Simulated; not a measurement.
# V_O (+1) in a 72-atom cell of SnO2 (P4_2/mnm)

Aim: the structure, spin and electronic states of V_O in SnO2 (P4_2/mnm) with charge +1. The model is a cell of 72 host atoms with 1 O taken out.

Main program and level: unnamed code; plane-wave PAW DFT, r2SCAN and PBEsol; relaxation and single points of a defect supercell at fixed charge in a uniform background.

This is a report of a sequence of runs, with most program output left out.

**1. The structure**

The cell holds 71 atoms: 24 Sn and 47 O. Its edges and angles: a = 9.516 Å, b = 9.516 Å, c = 9.602 Å, α = 90.0°, β = 90.0°, γ = 90.0°. It derives from SnO2 (space group P4_2/mnm). Nearest the centre at fractional (0.403, 0.597, 0.500): Sn25 at 2.06 Å, Sn61 at 2.07 Å, Sn67 at 2.07 Å, O44 at 2.61 Å, O70 at 2.92 Å, O64 at 2.92 Å, O18 at 2.92 Å, O12 at 2.92 Å. The cell carries charge +1.

Screening for the image-charge correction: ε∞ = (4.60, 4.60, 4.91), ε0 = (13.48, 13.48, 10.42), from a response run on this crystal (DFPT, PBEsol) at that run's own cell.

The cell's shortest repeat is 9.5 Å.

The total moment is held at 1 μB.

**2. Geometry, r2SCAN**

Each atom starts 0.05 Å or so off its site in a random direction: a symmetric start keeps its symmetry, and would miss off-centre moves and Jahn–Teller distortions. Forces are taken at one point at (¼, ¼, ¼). The cell holds 1 electron fewer than the neutral one, with a uniform background that keeps it neutral on the whole. The electron count is odd, so at least one spin is unpaired; this run locks the moment at 1 μB.

qp1_M1.relax/input.yaml reads:

```yaml
crystal:
  lattice:
    - [9.51550307, 0.0, 0.0]
    - [0.0, 9.51550307, 0.0]
    - [0.0, 0.0, 9.60204439]
  atoms:
    - { symbol: Sn, position: [0.25, 0.25, 0.16666667] }
    - { symbol: Sn, position: [0.0, 0.0, 0.0] }
    - { symbol: O, position: [0.09702862, 0.40297138, 0.16666667] }
    - { symbol: O, position: [0.40297138, 0.09702862, 0.16666667] }
    - { symbol: O, position: [0.15297138, 0.15297138, 0.0] }
    - { symbol: O, position: [0.34702862, 0.34702862, 0.0] }
    - { symbol: Sn, position: [0.25, 0.25, 0.5] }
    - { symbol: Sn, position: [0.0, 0.0, 0.33333333] }
    - { symbol: O, position: [0.09702862, 0.40297138, 0.5] }
    - { symbol: O, position: [0.40297138, 0.09702862, 0.5] }
    - { symbol: O, position: [0.15297138, 0.15297138, 0.33333333] }
    - { symbol: O, position: [0.34702862, 0.34702862, 0.33333333] }
    - { symbol: Sn, position: [0.25, 0.25, 0.83333333] }
    - { symbol: Sn, position: [0.0, 0.0, 0.66666667] }
    - { symbol: O, position: [0.09702862, 0.40297138, 0.83333333] }
    - { symbol: O, position: [0.40297138, 0.09702862, 0.83333333] }
    - { symbol: O, position: [0.15297138, 0.15297138, 0.66666667] }
    - { symbol: O, position: [0.34702862, 0.34702862, 0.66666667] }
    - { symbol: Sn, position: [0.25, 0.75, 0.16666667] }
    - { symbol: Sn, position: [0.0, 0.5, 0.0] }
    - { symbol: O, position: [0.09702862, 0.90297138, 0.16666667] }
    - { symbol: O, position: [0.40297138, 0.59702862, 0.16666667] }
    - { symbol: O, position: [0.15297138, 0.65297138, 0.0] }
    - { symbol: O, position: [0.34702862, 0.84702862, 0.0] }
    - { symbol: Sn, position: [0.25, 0.75, 0.5] }
    - { symbol: Sn, position: [0.0, 0.5, 0.33333333] }
    - { symbol: O, position: [0.09702862, 0.90297138, 0.5] }
    - { symbol: O, position: [0.15297138, 0.65297138, 0.33333333] }
    - { symbol: O, position: [0.34702862, 0.84702862, 0.33333333] }
    - { symbol: Sn, position: [0.25, 0.75, 0.83333333] }
    - { symbol: Sn, position: [0.0, 0.5, 0.66666667] }
    - { symbol: O, position: [0.09702862, 0.90297138, 0.83333333] }
    - { symbol: O, position: [0.40297138, 0.59702862, 0.83333333] }
    - { symbol: O, position: [0.15297138, 0.65297138, 0.66666667] }
    - { symbol: O, position: [0.34702862, 0.84702862, 0.66666667] }
    - { symbol: Sn, position: [0.75, 0.25, 0.16666667] }
    - { symbol: Sn, position: [0.5, 0.0, 0.0] }
    - { symbol: O, position: [0.59702862, 0.40297138, 0.16666667] }
    - { symbol: O, position: [0.90297138, 0.09702862, 0.16666667] }
    - { symbol: O, position: [0.65297138, 0.15297138, 0.0] }
    - { symbol: O, position: [0.84702862, 0.34702862, 0.0] }
    - { symbol: Sn, position: [0.75, 0.25, 0.5] }
    - { symbol: Sn, position: [0.5, 0.0, 0.33333333] }
    - { symbol: O, position: [0.59702862, 0.40297138, 0.5] }
    - { symbol: O, position: [0.90297138, 0.09702862, 0.5] }
    - { symbol: O, position: [0.65297138, 0.15297138, 0.33333333] }
    - { symbol: O, position: [0.84702862, 0.34702862, 0.33333333] }
    - { symbol: Sn, position: [0.75, 0.25, 0.83333333] }
    - { symbol: Sn, position: [0.5, 0.0, 0.66666667] }
    - { symbol: O, position: [0.59702862, 0.40297138, 0.83333333] }
    - { symbol: O, position: [0.90297138, 0.09702862, 0.83333333] }
    - { symbol: O, position: [0.65297138, 0.15297138, 0.66666667] }
    - { symbol: O, position: [0.84702862, 0.34702862, 0.66666667] }
    - { symbol: Sn, position: [0.75, 0.75, 0.16666667] }
    - { symbol: Sn, position: [0.5, 0.5, 0.0] }
    - { symbol: O, position: [0.59702862, 0.90297138, 0.16666667] }
    - { symbol: O, position: [0.90297138, 0.59702862, 0.16666667] }
    - { symbol: O, position: [0.65297138, 0.65297138, 0.0] }
    - { symbol: O, position: [0.84702862, 0.84702862, 0.0] }
    - { symbol: Sn, position: [0.75, 0.75, 0.5] }
    - { symbol: Sn, position: [0.5, 0.5, 0.33333333] }
    - { symbol: O, position: [0.59702862, 0.90297138, 0.5] }
    - { symbol: O, position: [0.90297138, 0.59702862, 0.5] }
    - { symbol: O, position: [0.65297138, 0.65297138, 0.33333333] }
    - { symbol: O, position: [0.84702862, 0.84702862, 0.33333333] }
    - { symbol: Sn, position: [0.75, 0.75, 0.83333333] }
    - { symbol: Sn, position: [0.5, 0.5, 0.66666667] }
    - { symbol: O, position: [0.59702862, 0.90297138, 0.83333333] }
    - { symbol: O, position: [0.90297138, 0.59702862, 0.83333333] }
    - { symbol: O, position: [0.65297138, 0.65297138, 0.66666667] }
    - { symbol: O, position: [0.84702862, 0.84702862, 0.66666667] }
  host:
    repeats: [2, 2, 3]
    atoms:
      - { symbol: Sn, position: [0.5, 0.5, 0.5] }
      - { symbol: Sn, position: [0.0, 0.0, 0.0] }
      - { symbol: O, position: [0.19405723, 0.80594277, 0.5] }
      - { symbol: O, position: [0.80594277, 0.19405723, 0.5] }
      - { symbol: O, position: [0.30594277, 0.30594277, 0.0] }
      - { symbol: O, position: [0.69405723, 0.69405723, 0.0] }
total_charge: 1
basis:
  ecutwfc: 500
  xc_grid: 2
hamiltonian:
  xc: r2scan
  pseudopotentials: { kind: paw, paw: { folder: soft_1 } }
kpoints:
  mp_grid: { grid: [1, 1, 1], shift: [0.25, 0.25, 0.25] }
magnetization:
  spin_polarized: true
  initial_magnetization: 1
  spin_locking: { lock_magnetization: hard }
scf:
  occupations: { method: fixed }
  max_iter: 60
output:
  forces: true
  charged_corrections:
    epsilon: [4.6, 4.6, 4.91]
    static_epsilon: [13.48, 13.48, 10.42]
    defect_position: [0.402971, 0.597029, 0.5]
relax:
  f_tol: 0.02
  max_steps: 80
  random_displacement: { amplitude: 0.05, seed: 6419 }
checkpoint:
  write: "../qp1_M1.relax.run"
  compress: false
  write_wavefunctions: true
  write_every: 100000
```

Command:

```
> dft run input.yaml --threads 4 --pin off --max-ram 15073MiB --backend cpu --events-out ev --progress --plain --runs-dir out
```

The job ended after 4.3 min (4 threads of Arm Neoverse V2, shared host; peak memory 4.8 GiB).

Relaxation path:

```csv
step,energy less that of the first step (eV),largest force component (eV/Å)
1,0.0000,2.6297
2,-1.4997,0.7475
3,-1.7540,0.0524
4,-1.7554,0.0121
```

The atoms that moved most (Å, from the sites as typed, ahead of the random displacement, the mean shift of all atoms taken out):

| atom | dx | dy | dz | length |
| --- | --- | --- | --- | --- |
| Sn25 | -0.083 | 0.083 | 0.000 | 0.118 |
| Sn67 | 0.042 | -0.041 | 0.054 | 0.080 |
| Sn61 | 0.040 | -0.041 | -0.054 | 0.079 |
| O34 | 0.055 | -0.042 | -0.029 | 0.074 |
| O29 | 0.041 | -0.054 | 0.029 | 0.074 |
| O35 | 0.039 | -0.052 | -0.028 | 0.071 |
| O28 | 0.052 | -0.039 | 0.027 | 0.071 |
| O27 | -0.035 | 0.036 | 0.000 | 0.050 |

The largest force component ends at 0.0121 eV/Å, within the tolerance of 0.02 eV/Å. The energy fell by 1.76 eV, counted from the randomly displaced start.

The atoms nearest to the centre after the run:

| atom | distance (Å) |
| --- | --- |
| Sn61 | 2.146 |
| Sn67 | 2.149 |
| Sn25 | 2.171 |
| O44 | 2.571 |
| O29 | 2.844 |
| O34 | 2.846 |
| O35 | 2.847 |
| O28 | 2.848 |
| O64 | 2.882 |
| O18 | 2.884 |
| O70 | 2.884 |
| O12 | 2.885 |

**3. Single point**

Defect states can disperse in a cell of this size, so the energy is taken again at a 2×2×2 shifted mesh, on the relaxed structure. This run also reports how far each state near the gap is spread, and the spin density at the nuclei.

The sampling is now a 2×2×2 shifted mesh.

qp1_M1.point/input.yaml reads:

```yaml
crystal:
  checkpoint: "../qp1_M1.relax.run"
  host: checkpoint
total_charge: 1
basis:
  ecutwfc: 500
  xc_grid: 2
hamiltonian:
  xc: r2scan
  pseudopotentials: { kind: paw, paw: { folder: soft_1 } }
kpoints:
  mp_grid: { grid: [2, 2, 2], shift: [0.5, 0.5, 0.5] }
magnetization:
  spin_polarized: true
  initial_magnetization: 1
  spin_locking: { lock_magnetization: hard }
scf:
  occupations: { method: fermi_dirac, width: 0.01 }
  max_iter: 60
output:
  forces: true
  eigenvalues: true
  charged_corrections:
    epsilon: [4.6, 4.6, 4.91]
    static_epsilon: [13.48, 13.48, 10.42]
    defect_position: [0.402971, 0.597029, 0.5]
  eigenstates: { localisation: true }
  populations: true
  efg: {}
  band_densities: [{ bands: [v1, v1] }, { bands: [c1, c1] }]
  write_density: true
  write_potential: true
  volumetric_format: npy
  elf: true
checkpoint:
  read: "../qp1_M1.relax.run"
  write: "../qp1_M1.point.run"
  compress: false
  write_wavefunctions: false
  write_every: 100000
```

Elapsed: 5.8 min, on 4 threads; peak memory 7.9 GiB; 23 min of CPU time.

Under r2SCAN at a 2×2×2 shifted mesh the largest force component on this structure is 0.02 eV/Å.

States next to the filling edge at the first k-point, on the run's own zero (eigenstates.tsv). The participation number counts the atoms that a state is spread over, of 71; bands count from 0.

| spin | band | energy (eV) | occupation | participation | largest share on | share |
| --- | --- | --- | --- | --- | --- | --- |
| down | 302 | 8.227 | 1.00 | 31.5 | O46 | 0.06 |
| down | 303 | 8.270 | 1.00 | 29.6 | O17 | 0.06 |
| down | 304 | 8.335 | 1.00 | 29.6 | O3 | 0.06 |
| down | 305 | 8.338 | 1.00 | 31.3 | O40 | 0.06 |
| down | 306 | 8.356 | 1.00 | 35.3 | O56 | 0.05 |
| down | 307 | 8.659 | 1.00 | 44.4 | O3 | 0.03 |
| down | 308 | 10.993 | 0.00 | 22.4 | Sn61 | 0.11 |
| down | 309 | 12.238 | 0.00 | 47.3 | Sn61 | 0.06 |
| down | 310 | 12.740 | 0.00 | 19.5 | Sn25 | 0.18 |
| down | 311 | 13.025 | 0.00 | 24.6 | Sn67 | 0.12 |
| down | 312 | 13.677 | 0.00 | 57.0 | Sn25 | 0.04 |
| up | 303 | 8.262 | 1.00 | 29.0 | O17 | 0.06 |
| up | 304 | 8.324 | 1.00 | 28.6 | O5 | 0.07 |
| up | 305 | 8.327 | 1.00 | 29.6 | O40 | 0.07 |
| up | 306 | 8.345 | 1.00 | 35.0 | O56 | 0.06 |
| up | 307 | 8.648 | 1.00 | 44.0 | O3 | 0.03 |
| up | 308 | 10.232 | 1.00 | 14.5 | Sn61 | 0.14 |
| up | 309 | 12.005 | 0.00 | 62.2 | Sn61 | 0.04 |
| up | 310 | 12.573 | 0.00 | 15.9 | Sn25 | 0.21 |
| up | 311 | 12.792 | 0.00 | 16.4 | Sn67 | 0.15 |
| up | 312 | 13.564 | 0.00 | 59.5 | Sn61 | 0.04 |
| up | 313 | 13.681 | 0.00 | 55.9 | Sn2 | 0.05 |

Under r2SCAN at the first k-point of a 2×2×2 shifted mesh, the highest filled state is spin up, spread over 14 of 71 atoms, and the lowest empty one, 0.76 eV above it, is spin down, spread over 22 of 71 atoms.

Löwdin populations of the atoms near the centre, and their excess over far atoms of the same element, which can also hold differences between inequivalent host sites (the log counts sites from 0):

```csv
atom,distance from the centre (Å),electrons,excess
Sn61,2.15,12.299,0.164
Sn67,2.15,12.298,0.163
Sn25,2.17,12.265,0.130
O44,2.57,6.832,-0.026
O29,2.84,6.843,-0.014
O34,2.85,6.843,-0.014
O35,2.85,6.843,-0.014
O28,2.85,6.843,-0.014
```

The largest moments in the atoms' spheres: O44 0.07, O12 0.03, O64 0.03, O70 0.03, O18 0.03, O29 0.02 μB.

Contact couplings A = (2/3) μ0 ge μB gN μN ρs / (2S h), for each element's most abundant magnetic isotope:

```csv
atom,isotope,distance from the centre (Å),contact spin density (e/Å³),A (MHz)
Sn61,119Sn,2.15,10.0,-2494.3
Sn67,119Sn,2.15,9.94,-2467.8
Sn25,119Sn,2.17,4.99,-1240.0
Sn42,119Sn,4.68,1.98,-491.5
Sn55,119Sn,4.98,0.973,-241.6
Sn54,119Sn,4.83,0.956,-237.3
Sn13,119Sn,4.83,0.953,-236.7
Sn1,119Sn,4.83,0.952,-236.4
Sn66,119Sn,4.83,0.949,-235.7
Sn19,119Sn,3.80,0.712,-176.9
```

Spin density in the ab plane at fractional z = 0.500, through the centre, with atoms of Sn and O within 0.45 Å of it.

Ten even steps from '_' (0.00 e/Å³) to '@' (0.21 e/Å³), each cell a mean:
```
______________________________________________________
______________________________________________________
______________________________________________________
______________________________________________________
______________________________________________________
______________________________________________________
__________________....________________________________
________________..::......____________________________
______________....::::::....__________________________
________________....::::::::..________________________
__________________..::::::::..________________________
__________________....::::..__________________________
______________________..______::::____________________
____________________________::@@**____________________
____________________________..--::::__________________
__________________________________..__________________
______________________________________________________
______________________________________________________
______________________________________________________
______________________________________________________
______________________________________________________
______________________________________________________
______________________________________________________
______________________________________________________
```
Columns run along a (9.5 Å), rows up along b (9.5 Å). Atoms in or near the plane, at fractional coordinates: Sn at (0.25, 0.25), O at (0.10, 0.40), O at (0.40, 0.10), Sn at (0.24, 0.76), O at (0.09, 0.91), Sn at (0.75, 0.25), O at (0.59, 0.41), O at (0.90, 0.10), Sn at (0.75, 0.75), O at (0.60, 0.90), O at (0.90, 0.60).

Valence density in the ab plane at fractional z = 0.500, through the centre, with atoms of Sn and O within 0.45 Å of it. It is the smooth field of the valence electrons, not physical close to the nuclei.

Ten even steps from '0' (0 e/Å³) to '9' (11 e/Å³), each cell a mean:
```
001100000000000111000000000
025410000000001353000000000
025410000000001353000000000
001100100000000111000000000
000003541000000000034300000
000015983000000000169720000
000003652000000000147510000
000000110000000000011100000
000000000000000000000002431
000000000000000000000003641
000000000000000000000001320
000000000000000000000000000
001100000000000110000000000
024410000000001453000000000
025510000000001453000000000
012100000000000111000000000
000001331000000000024300000
000004894000000000169720000
000003773000000000157510000
000000120000000000012100000
000000000133100000000002320
000000000256200000000003641
000000000123100000000001320
000000000000000000000000000
```
Columns run along a (9.5 Å), rows up along b (9.5 Å). Atoms in or near the plane, at fractional coordinates: Sn at (0.25, 0.25), O at (0.10, 0.40), O at (0.40, 0.10), Sn at (0.24, 0.76), O at (0.09, 0.91), Sn at (0.75, 0.25), O at (0.59, 0.41), O at (0.90, 0.10), Sn at (0.75, 0.75), O at (0.60, 0.90), O at (0.90, 0.60).

ELF in the ab plane at fractional z = 0.500, through the centre, with atoms of Sn and O within 0.45 Å of it. It is the smooth field of the valence electrons, not physical close to the nuclei.

Ten even steps from '0' (0.00) to '9' (0.84), each cell a mean:
```
379995100122115899830002210
786797200000048869951000002
896795111000059868941100003
799962122100048999522211001
366421001110015764210121000
001120001210000111100011000
000121002221000001100012342
300012223344210001121126998
610001123577630000111279899
610000013688741000001498579
300000001478641110000489987
124541000244423465300158863
379995100011136899830002210
787897200000158769940000002
896796210000169869831000003
799973221100049998422211002
367621001110015663210121000
011120000210000111100011000
000121001223310001100012342
300012112489851001211136997
510001114989982000111279899
510000027965983000001498579
200000027998851000000499987
125641003788511365300158863
```
Columns run along a (9.5 Å), rows up along b (9.5 Å). Atoms in or near the plane, at fractional coordinates: Sn at (0.25, 0.25), O at (0.10, 0.40), O at (0.40, 0.10), Sn at (0.24, 0.76), O at (0.09, 0.91), Sn at (0.75, 0.25), O at (0.59, 0.41), O at (0.90, 0.10), Sn at (0.75, 0.75), O at (0.60, 0.90), O at (0.90, 0.60).

**4. Single point, PBEsol**

PBEsol on the same structure is run to see how far the result rests on the functional, though not on the errors that semilocal functionals share; the sampling changes too, to one point at (¼, ¼, ¼), so differences hold both changes.

The sampling is now one point at (¼, ¼, ¼).

qp1_M1.pbesol/input.yaml reads:

```yaml
crystal:
  checkpoint: "../qp1_M1.relax.run"
  host: checkpoint
total_charge: 1
basis:
  ecutwfc: 420
  xc_grid: 2
hamiltonian:
  xc: pbesol
  pseudopotentials: { kind: paw, paw: { folder: soft_1 }, xc_functional: pbe }
kpoints:
  mp_grid: { grid: [1, 1, 1], shift: [0.25, 0.25, 0.25] }
magnetization:
  spin_polarized: true
  initial_magnetization: 1
  spin_locking: { lock_magnetization: hard }
scf:
  occupations: { method: fermi_dirac, width: 0.01 }
  max_iter: 60
output:
  forces: true
  eigenvalues: true
  charged_corrections:
    epsilon: [4.6, 4.6, 4.91]
    static_epsilon: [13.48, 13.48, 10.42]
    defect_position: [0.402971, 0.597029, 0.5]
checkpoint:
  write: "../qp1_M1.pbesol.run"
  compress: false
  write_wavefunctions: false
  write_every: 100000
```

Wall time 53 s (4 threads); peak memory 3.2 GiB; 3.5 min of CPU time.

Under PBEsol at one point at (¼, ¼, ¼) the largest force component on this structure is 0.13 eV/Å, so it isn't at rest in these settings. Filled and empty levels lie 0.37 eV apart, against 0.76 eV under r2SCAN at the same k-points.

The largest moments in the atoms' spheres: O44 0.06, O12 0.03, O70 0.03, O64 0.02, O18 0.02, O28 0.02 μB.

From the caveats of place-levels on the r2SCAN run of this state at a 2×2×2 shifted mesh, each cut to its opening words:

- charge +1 (1 μB): it parts from the run at its places by a charge that spreads by about 2 Å along one vector (1.7 Å or more is wide), by its potential at epsilon [4.6, 4.6, [...]
- charge +1 (1 μB): its displacements don't fall off away from the defect: farther atoms stand 0.022 Å off the host's places
- charge +1 (1 μB): flagged: stability check not made

**5. Results**

| Quantity | Value |
| --- | --- |
| charge | +1 |
| total moment | 1.00 μB, locked in the input |
| energy gained in the first finished relaxation of this state as set up | 1.76 eV, from the randomly displaced start |
| largest displacement from the ideal sites (r2SCAN) | 0.12 Å |
| atoms nearest to the centre (r2SCAN) | Sn 2.15, Sn 2.15, Sn 2.17, O 2.57, O 2.84, O 2.85, O 2.85, O 2.85, O 2.88, O 2.88, O 2.88, O 2.89 Å |
| correction by place-levels, image charge and alignment (r2SCAN) | 0.07 eV |
| highest filled state at the first k-point | spin up, spread over 14 of 71 atoms |
| lowest empty state at the first k-point | 0.76 eV above it, spin down, spread over 22 of 71 atoms |
| largest contact hyperfine coupling | -2494 MHz (119Sn, Sn61) |

**Reading.** At charge +1 the cell relaxes by 1.76 eV from its start (a figure that depends in part on that start) in its first finished relaxation; after the last one (r2SCAN) atoms stand up to 0.12 Å from the ideal sites; at the first k-point the highest filled state is spread over 14 of 71 atoms and the lowest empty one lies 0.76 eV above it. place-levels (r2SCAN) holds charge +1 at 1 μB, and puts (+2/+1) at 1.43 eV and (+1/0) at 1.55 eV above the valence top, with a gap of 1.80 eV. The energy fell by 1.755 eV from the randomly displaced start; against the sites as typed, Sn25 ends farthest off, by 0.12 Å, once the mean shift is taken out. Against a neutral run at the same places, place-levels reads the difference in charge as wide (2.03 Å where it is widest against the cell, wide from 1.66 Å); the carrier so read can be that of either run. Limits: r2SCAN makes the gap too small and tends to spread out bound carriers; spin–orbit coupling, which can matter with heavy atoms, is left out.

[Logs are printed without paths, hosts, clocks, repeated set-up lines and the standing remarks that a program may print on its own settings, such as how far it seeks lower states.]

[Hosts, paths, dates, database ids (printed as entryN), source tags and the programs' standing remarks are cut or masked in the printed files.]

[A defect's name tells the site on which it was built; relaxed atoms can leave that site.]

[For some hosts the program warned that the k-mesh of the response run may be too coarse for force constants and the static dielectric constant; such warnings are not shown here.]
